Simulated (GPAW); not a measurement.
PtS2 (P-3m1), treated twice.

The structure is trigonal, space group P-3m1 (No. 164). Conventional cell: a = 3.549 Å, b = 3.549 Å, c = 5.597 Å, α = 90.00°, β = 90.00°, γ = 120.00°. Pt has 6 S at 2.39 Å nearest. S has 3 Pt at 2.39 Å nearest. Farther neighbours and most contacts between anions are not listed.

```xyz
3
Lattice="3.5487 0.0000 0.0000 -1.7744 3.0733 0.0000 0.0000 0.0000 5.5971" Properties=species:S:1:pos:R:3 pbc="T T T"
Pt    0.0000    0.0000    0.0000
S     1.7744    1.0244    4.3638
S     0.0000    2.0489    1.2332
```

The cell and positions are those that the Materials Project relaxed with its own functionals (PBE, PBE+U or r2SCAN), kept fixed. Spin-orbit coupling is left out unless a run names it.

The first (GPAW, G0W0 on PBE, PAW, 3×3×2 mesh, 182 bands, screening to 120 eV, Godby-Needs plasmon pole) moved the gap on the mesh from 1.52 eV to 2.52 eV.

What gap does the second give (GPAW, G0W0 on PBE, PAW, 3×3×2 mesh, 182 bands, screening to 120 eV, full frequency, Hilbert transform)?

2.48 eV, that is −0.03 eV from the first. These two treatments agree here; that need not hold for other pole counts or grids.

These stock PAW sets were not made for GW.

In the G0W0 run levels were corrected at 3 k points alone, so a gap called «on the mesh» is the least over those, and an edge elsewhere would be missed.

Wall times in the study that this comes from, which may hold more runs than are used here (GPAW, PBE, PtS2, 3 atoms, cutoff 450 eV), all on 4 MPI ranks of Arm Neoverse V1, shared host:

| run | k-mesh | bands | screening cutoff | frequencies | wall time |
| --- | --- | --- | --- | --- | --- |
| SCF | 6×6×4 | – | – | – | 7 s |
| states at fixed density | 3×3×2 | 402 | – | – | 10 s |
| G0W0 | 3×3×2 | 182 | 120 eV | plasmon pole | 24 s |
| G0W0 | 3×3×2 | 182 | 120 eV | full frequency | 80 s |

Each time is that of one step. Some steps read the files of earlier runs, which need not all be listed here.

[Paths, hosts, dates, memory and timing lines, banners, echoed tables and standing remarks are left out of the program output.]

[Logs are printed without paths, hosts, clocks, repeated set-up lines and the standing remarks that a program may print on its own settings, such as how far it seeks lower states.]

[Runs of the session that timed out or met a known fault of the program may be left out.]

[Hosts, paths, dates, database ids (printed as entryN), source tags and the programs' standing remarks are cut or masked in the printed files.]
